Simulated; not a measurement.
## Band gap of HfS2 (layers cut from the bulk crystal) from density functionals to GW

Wanted: a ladder of band gaps for HfS2 (layers cut from the bulk crystal), from density functionals to G0W0.

Program: an electronic-structure code. Level of theory: density functionals, hybrids and G0W0, plane waves, PAW. Results are calculated unless marked as measured.

Report form: the programs' logs are mostly left out.

### Step 1. Starting point

The cell holds 9 atoms: 6 S and 3 Hf. Cell: a = 3.615 Å, b = 3.615 Å, c = 52.100 Å, α = 90.0°, β = 90.0°, γ = 120.0°. It derives from HfS2. Regions: layer 1, 3 atoms (2 S and 1 Hf); layer 2, 3 atoms (2 S and 1 Hf); layer 3, 3 atoms (2 S and 1 Hf). Vacuum lies along c.

The structure was relaxed with PBE-D3(BJ). In the band run's own cell and settings the largest force is 0.09 eV/Å. The runs that relaxed it are not among those shown. Spin-orbit coupling is left out unless a step names it. The Coulomb interaction is cut off across the vacuum.

The logs state that the PAW files were generated under PBE.

### Step 2. PBE on the 6×6×1 mesh

Levels along a band path and on the mesh show where this functional puts the band edges.

This step: DFT, PBE, plane waves, PAW; PAW set soft_1.

The input, input.yaml:

```yaml
crystal:
  lattice:
    - [3.6146916318, 0.0, 0.0]
    - [-1.8073458159, 3.13041478, 0.0]
    - [0.0, 0.0, 52.1]
  atoms:
    - { symbol: S, position: [0.3333333333, 0.6666666667, 0.3613038786] }
    - { symbol: Hf, position: [0.0, 0.0, 0.3892442734] }
    - { symbol: S, position: [0.6666666667, 0.3333333333, 0.4171351214] }
    - { symbol: S, position: [0.3333333333, 0.6666666667, 0.4721230365] }
    - { symbol: Hf, position: [0.0, 0.0, 0.5] }
    - { symbol: S, position: [0.6666666667, 0.3333333333, 0.5278769635] }
    - { symbol: S, position: [0.3333333333, 0.6666666667, 0.5828648786] }
    - { symbol: Hf, position: [0.0, 0.0, 0.6107557266] }
    - { symbol: S, position: [0.6666666667, 0.3333333333, 0.6386961214] }
  periodic: [true, true, false]
kpoints:
  mp_grid: { grid: [6, 6, 1] }
  band_path:
    path:
      - [0, 0, 0]
      - [0.5, 0, 0]
      - [0.3333333333333, 0.3333333333333, 0]
      - [0, 0, 0]
    npoints: 10
hamiltonian:
  xc: pbe
  pseudopotentials: { kind: paw, paw: { folder: soft_1 } }
scf:
  occupations: { method: fermi_dirac, width: 0.02 }
  n_extra_bands: 7
output:
  eigenvalues: true
  forces: true
  stress: true
  write_density: true
  write_potential: true
  elf: true
  volumetric_format: npy
```

On the command line:

```console
$ dft run input.yaml --threads 4 --pin off --max-ram 17510MiB --backend cpu --events-out ev --progress --plain --runs-dir out
```

Wall time 13 s (4 threads of Arm Neoverse V2, shared host); peak memory 1.4 GiB; 51 s of CPU time.

This step gave:

```
filled bands                    : 57
gap                             : 1.103 eV
valence top at                  : Γ
conduction bottom at            : M
least direct gap                : 1.913 eV
cell height                     : 52.10 Å
thickness between outer atoms   : 14.45 Å
ionisation potential (top face) : 6.312 eV
electron affinity (top face)    : 5.209 eV
```

Over mesh and path the gap is 1.103 eV, from k = Γ to k = (0.500, 0.000, 0.000). The least direct gap found is 1.913 eV, at k = (0.300, 0.000, 0.000).

### Step 3. PBE+SOC on the 6×6×1 mesh

This run has two-component orbitals with spin-orbit coupling.

This step: DFT, PBE with spin-orbit coupling, plane waves, PAW; PAW set soft_1.

Changes to input.yaml since step 2:

```diff
@@ -20,13 +20,16 @@
     path:
-      - [0, 0, 0]
-      - [0.5, 0, 0]
-      - [0.3333333333333, 0.3333333333333, 0]
-      - [0, 0, 0]
-    npoints: 10
+      - [0.0, 0.0, 0.0]
+      - [0.5, 0.0, 0.0]
+      - [0.3333333333, 0.3333333333, 0.0]
+      - [0.3, 0.0, 0.0]
+    npoints: 1
 hamiltonian:
   xc: pbe
-  pseudopotentials: { kind: paw, paw: { folder: soft_1 } }
+  pseudopotentials: { kind: paw_fr, paw: { folder: soft_1 } }
 scf:
   occupations: { method: fermi_dirac, width: 0.02 }
-  n_extra_bands: 7
+  n_extra_bands: 14
+magnetization:
+  noncollinear: true
+  spin_orbit: true
 output:
```

Run time: 89 s. Hardware: 4 threads; peak memory 4 GiB; 5.8 min of CPU time.

This step gave:

* gap: 1.040 eV
* valence top at: Γ
* conduction bottom at: M
* least direct gap: 1.907 eV
* cell height: 52.10 Å
* thickness between outer atoms: 14.45 Å
* ionisation potential (top face): 6.243 eV
* electron affinity (top face): 5.203 eV

Over mesh and listed points the gap is 1.040 eV, from k = Γ to k = (0.500, 0.000, 0.000). The least direct gap found is 1.907 eV, at k = (0.300, 0.000, 0.000). PBE+SOC against PBE: 1.040 − 1.103 = −0.063 eV, with the same mesh, set of files (read in its fully relativistic form for the spin-orbit run) and cutoff, and both edges at the same k points. The spin-orbit run sees mesh and listed points alone, so its gap is an upper bound: the coupling can move an edge off these points, and the change over the zone, its sign included where it is small, is not known.

### Step 4. HSE06 on the 6×6×1 mesh

HSE06 mixes in a quarter of exact exchange at short range.

This step: DFT, HSE06, plane waves, PAW; PAW set soft_1.

Changes to input.yaml since step 3:

```diff
@@ -26,17 +26,8 @@
 hamiltonian:
-  xc: pbe
-  pseudopotentials: { kind: paw_fr, paw: { folder: soft_1 } }
+  xc: hse06
+  pseudopotentials: { kind: paw, paw: { folder: soft_1 } }
 scf:
-  occupations: { method: fermi_dirac, width: 0.02 }
-  n_extra_bands: 14
-magnetization:
-  noncollinear: true
-  spin_orbit: true
+  occupations: { method: fixed }
+  n_extra_bands: 7
 output:
   eigenvalues: true
-  forces: true
-  stress: true
-  write_density: true
-  write_potential: true
-  elf: true
-  volumetric_format: npy
```

The job ended after 4 min (4 threads; peak memory 10 GiB; 15 min of CPU time).

Numbers from this step:

```
gap                             : 1.934 eV
valence top at                  : Γ
conduction bottom at            : M
least direct gap                : 2.837 eV
ionisation potential (top face) : 6.956 eV
electron affinity (top face)    : 5.022 eV
exact-exchange fraction         : 0.25
```

Over mesh and listed points the gap is 1.934 eV, from k = Γ to k = (0.500, 0.000, 0.000). The least direct gap found is 2.837 eV, at k = (0.300, 0.000, 0.000). HSE06 against PBE: 1.934 − 1.103 = +0.831 eV, with the same mesh, files and cutoff, and both edges at the same k points.

### Step 5. G0W0@PBE, 6×6×1 mesh, 473 empty bands, screening to 50 eV, PAW set soft_1 files

G0W0 replaces the xc potential by a self-energy built once from the orbitals of the start. Levels are corrected in the window of bands that the input names, at points of the mesh.

This step: G0W0 on PBE, plane waves, PAW; PAW set soft_1.

Changes to input.yaml since step 4:

```diff
@@ -18,11 +18,4 @@
   mp_grid: { grid: [6, 6, 1] }
-  band_path:
-    path:
-      - [0.0, 0.0, 0.0]
-      - [0.5, 0.0, 0.0]
-      - [0.3333333333, 0.3333333333, 0.0]
-      - [0.3, 0.0, 0.0]
-    npoints: 1
 hamiltonian:
-  xc: hse06
+  xc: pbe
   pseudopotentials: { kind: paw, paw: { folder: soft_1 } }
@@ -30,4 +23,8 @@
   occupations: { method: fixed }
-  n_extra_bands: 7
-output:
-  eigenvalues: true
+  convergence: { dr2_threshold: 1.0e-10 }
+gw:
+  n_empty_bands: 473
+  ecut_chi: 50.0
+  qp_bands: [v3, c3]
+  qp_kpoints: band_edges
+  screening: { model: contour_deformation }
```

The job ended after 6 min (4 threads; peak memory 4.7 GiB; 23 min of CPU time).

This step gave:

```yaml
bands_summed: 530
plane_waves_in_the_screening_matrix: 469
g0w0_gap_over_the_corrected_points: 1.922 eV
k_of_the_valence_top: 0, 0, 0
k_of_the_conduction_bottom: 0, -0.5, 0
starting_gap_on_the_mesh: 1.103 eV
z_at_the_valence_top: 0.7447
z_at_the_conduction_bottom: 0.7541
least_direct_g0w0_gap_over_the_corrected_points: 2.834 eV
```

Over 4 of 7 irreducible mesh points the G0W0 gap is 1.922 eV, from k = Γ to k = (0.000, -0.500, 0.000). The PBE gap of this run on the mesh is 1.103 eV. The two states that bound the G0W0 gap lie that far apart at the start, so the correction of the gap is 1.922 − 1.103 = +0.819 eV.

### Step 6. All levels together

Each gap is the least one over the points named; times are wall times on shared hosts, not benchmarks. A G0W0 time includes the run's own self-consistent start. Runs with listed points see these and the mesh alone, so an edge that moves elsewhere is missed. Rows marked * are further runs, not shown as steps, whose inputs differ from the G0W0 step on the same start in the columns given; solver thresholds can differ too. Symmetry makes (0.500, 0.000, 0.000) and (0.000, -0.500, 0.000) one point.

| level | mesh | files, cutoff | bands summed, screening | points | gap (eV) | valence top | conduction bottom | least direct gap (eV) | time |
| --- | --- | --- | --- | --- | --- | --- | --- | --- | --- |
| PBE | 6×6×1 | soft_1 PAW, 420 eV | - | mesh and path | 1.103 | Γ | (0.500, 0.000, 0.000) | 1.913 | 13 s |
| PBE+SOC | 6×6×1 | soft_1 PAW, 420 eV | - | mesh and listed points | 1.040 | Γ | (0.500, 0.000, 0.000) | 1.907 | 89 s |
| HSE06 | 6×6×1 | soft_1 PAW, 420 eV | - | mesh and listed points | 1.934 | Γ | (0.500, 0.000, 0.000) | 2.837 | 4 min |
| G0W0@PBE* | 6×6×1 | soft_1 PAW, 420 eV | 255, 28 eV | 4 of 7 irreducible mesh points | 1.912 | Γ | (0.000, -0.500, 0.000) | 2.855 | 2.2 min |
| G0W0@PBE | 6×6×1 | soft_1 PAW, 420 eV | 530, 50 eV | 4 of 7 irreducible mesh points | 1.922 | Γ | (0.000, -0.500, 0.000) | 2.834 | 6 min |

### Step 7. Results

| Property | Result |
| --- | --- |
| PBE, over mesh and path | 1.103 eV |
| PBE+SOC, over mesh and listed points | 1.040 eV |
| HSE06, over mesh and listed points | 1.934 eV |
| G0W0@PBE (530 bands, 6×6×1), over 4 of 7 irreducible mesh points | 1.922 eV |
| known limits | finite bands, screening cutoff and k mesh; no spin-orbit coupling in G0W0; screening cutoff under 40 eV in some runs |

What this shows: The rows run from 1.040 eV (PBE+SOC) to 1.934 eV (HSE06). They differ in bands and screening cutoff of G0W0 and the points over which the gap was sought as well as in level, so only pairs that share these are like for like. PBE+SOC against PBE: 1.040 − 1.103 = −0.063 eV, with the same mesh, set of files (read in its fully relativistic form for the spin-orbit run) and cutoff, and both edges at the same k points. The spin-orbit run sees mesh and listed points alone, so its gap is an upper bound: the coupling can move an edge off these points, and the change over the zone, its sign included where it is small, is not known. HSE06 against PBE: 1.934 − 1.103 = +0.831 eV, with the same mesh, files and cutoff, and both edges at the same k points. G0W0@PBE (530 bands, 6×6×1) moves the gap of its own start on the mesh by 1.922 − 1.103 = +0.819 eV, between the same two levels. Both edges that PBE shows over mesh and path lie at k points where levels were corrected. Levels at other points were not corrected, so a lower G0W0 gap elsewhere in the zone is not ruled out. What spin-orbit coupling does to the G0W0 levels was not computed, so no sum with the G0W0 gap is formed. For G0W0@PBE: from 255 bands and 28 eV to 530 bands and 50 eV the gap moves by 1.922 − 1.912 = +0.010 eV; bands and screening cutoff rise together, so their parts are not told apart. Two runs can't test a law of convergence, so the limit is not known. The G0W0 runs are scalar-relativistic. No pair of G0W0 runs that differ in the mesh alone is shown (6×6×1 is a supercell whose nearest images lie 22 Å apart), so the error from the mesh is not known here. G0W0 is shown with one set of atomic data (soft_1 PAW), so the error from the files is not known here. A screening cutoff under 40 eV is crude: G0W0@PBE with 255 bands at 28 eV.

[Paths, hosts, dates, memory and timing lines, banners, echoed tables and standing remarks are left out of the program output.]

[Logs are printed without paths, hosts, clocks, repeated set-up lines and the standing remarks that a program may print on its own settings, such as how far it seeks lower states.]

[Runs of the session that timed out or met a known fault of the program may be left out.]

[Cells called generated may have been cut or substituted from an entry of the Crystallography Open Database or the Materials Project.]

[Hosts, paths, dates, database ids (printed as entryN), source tags and the programs' standing remarks are cut or masked in the printed files.]
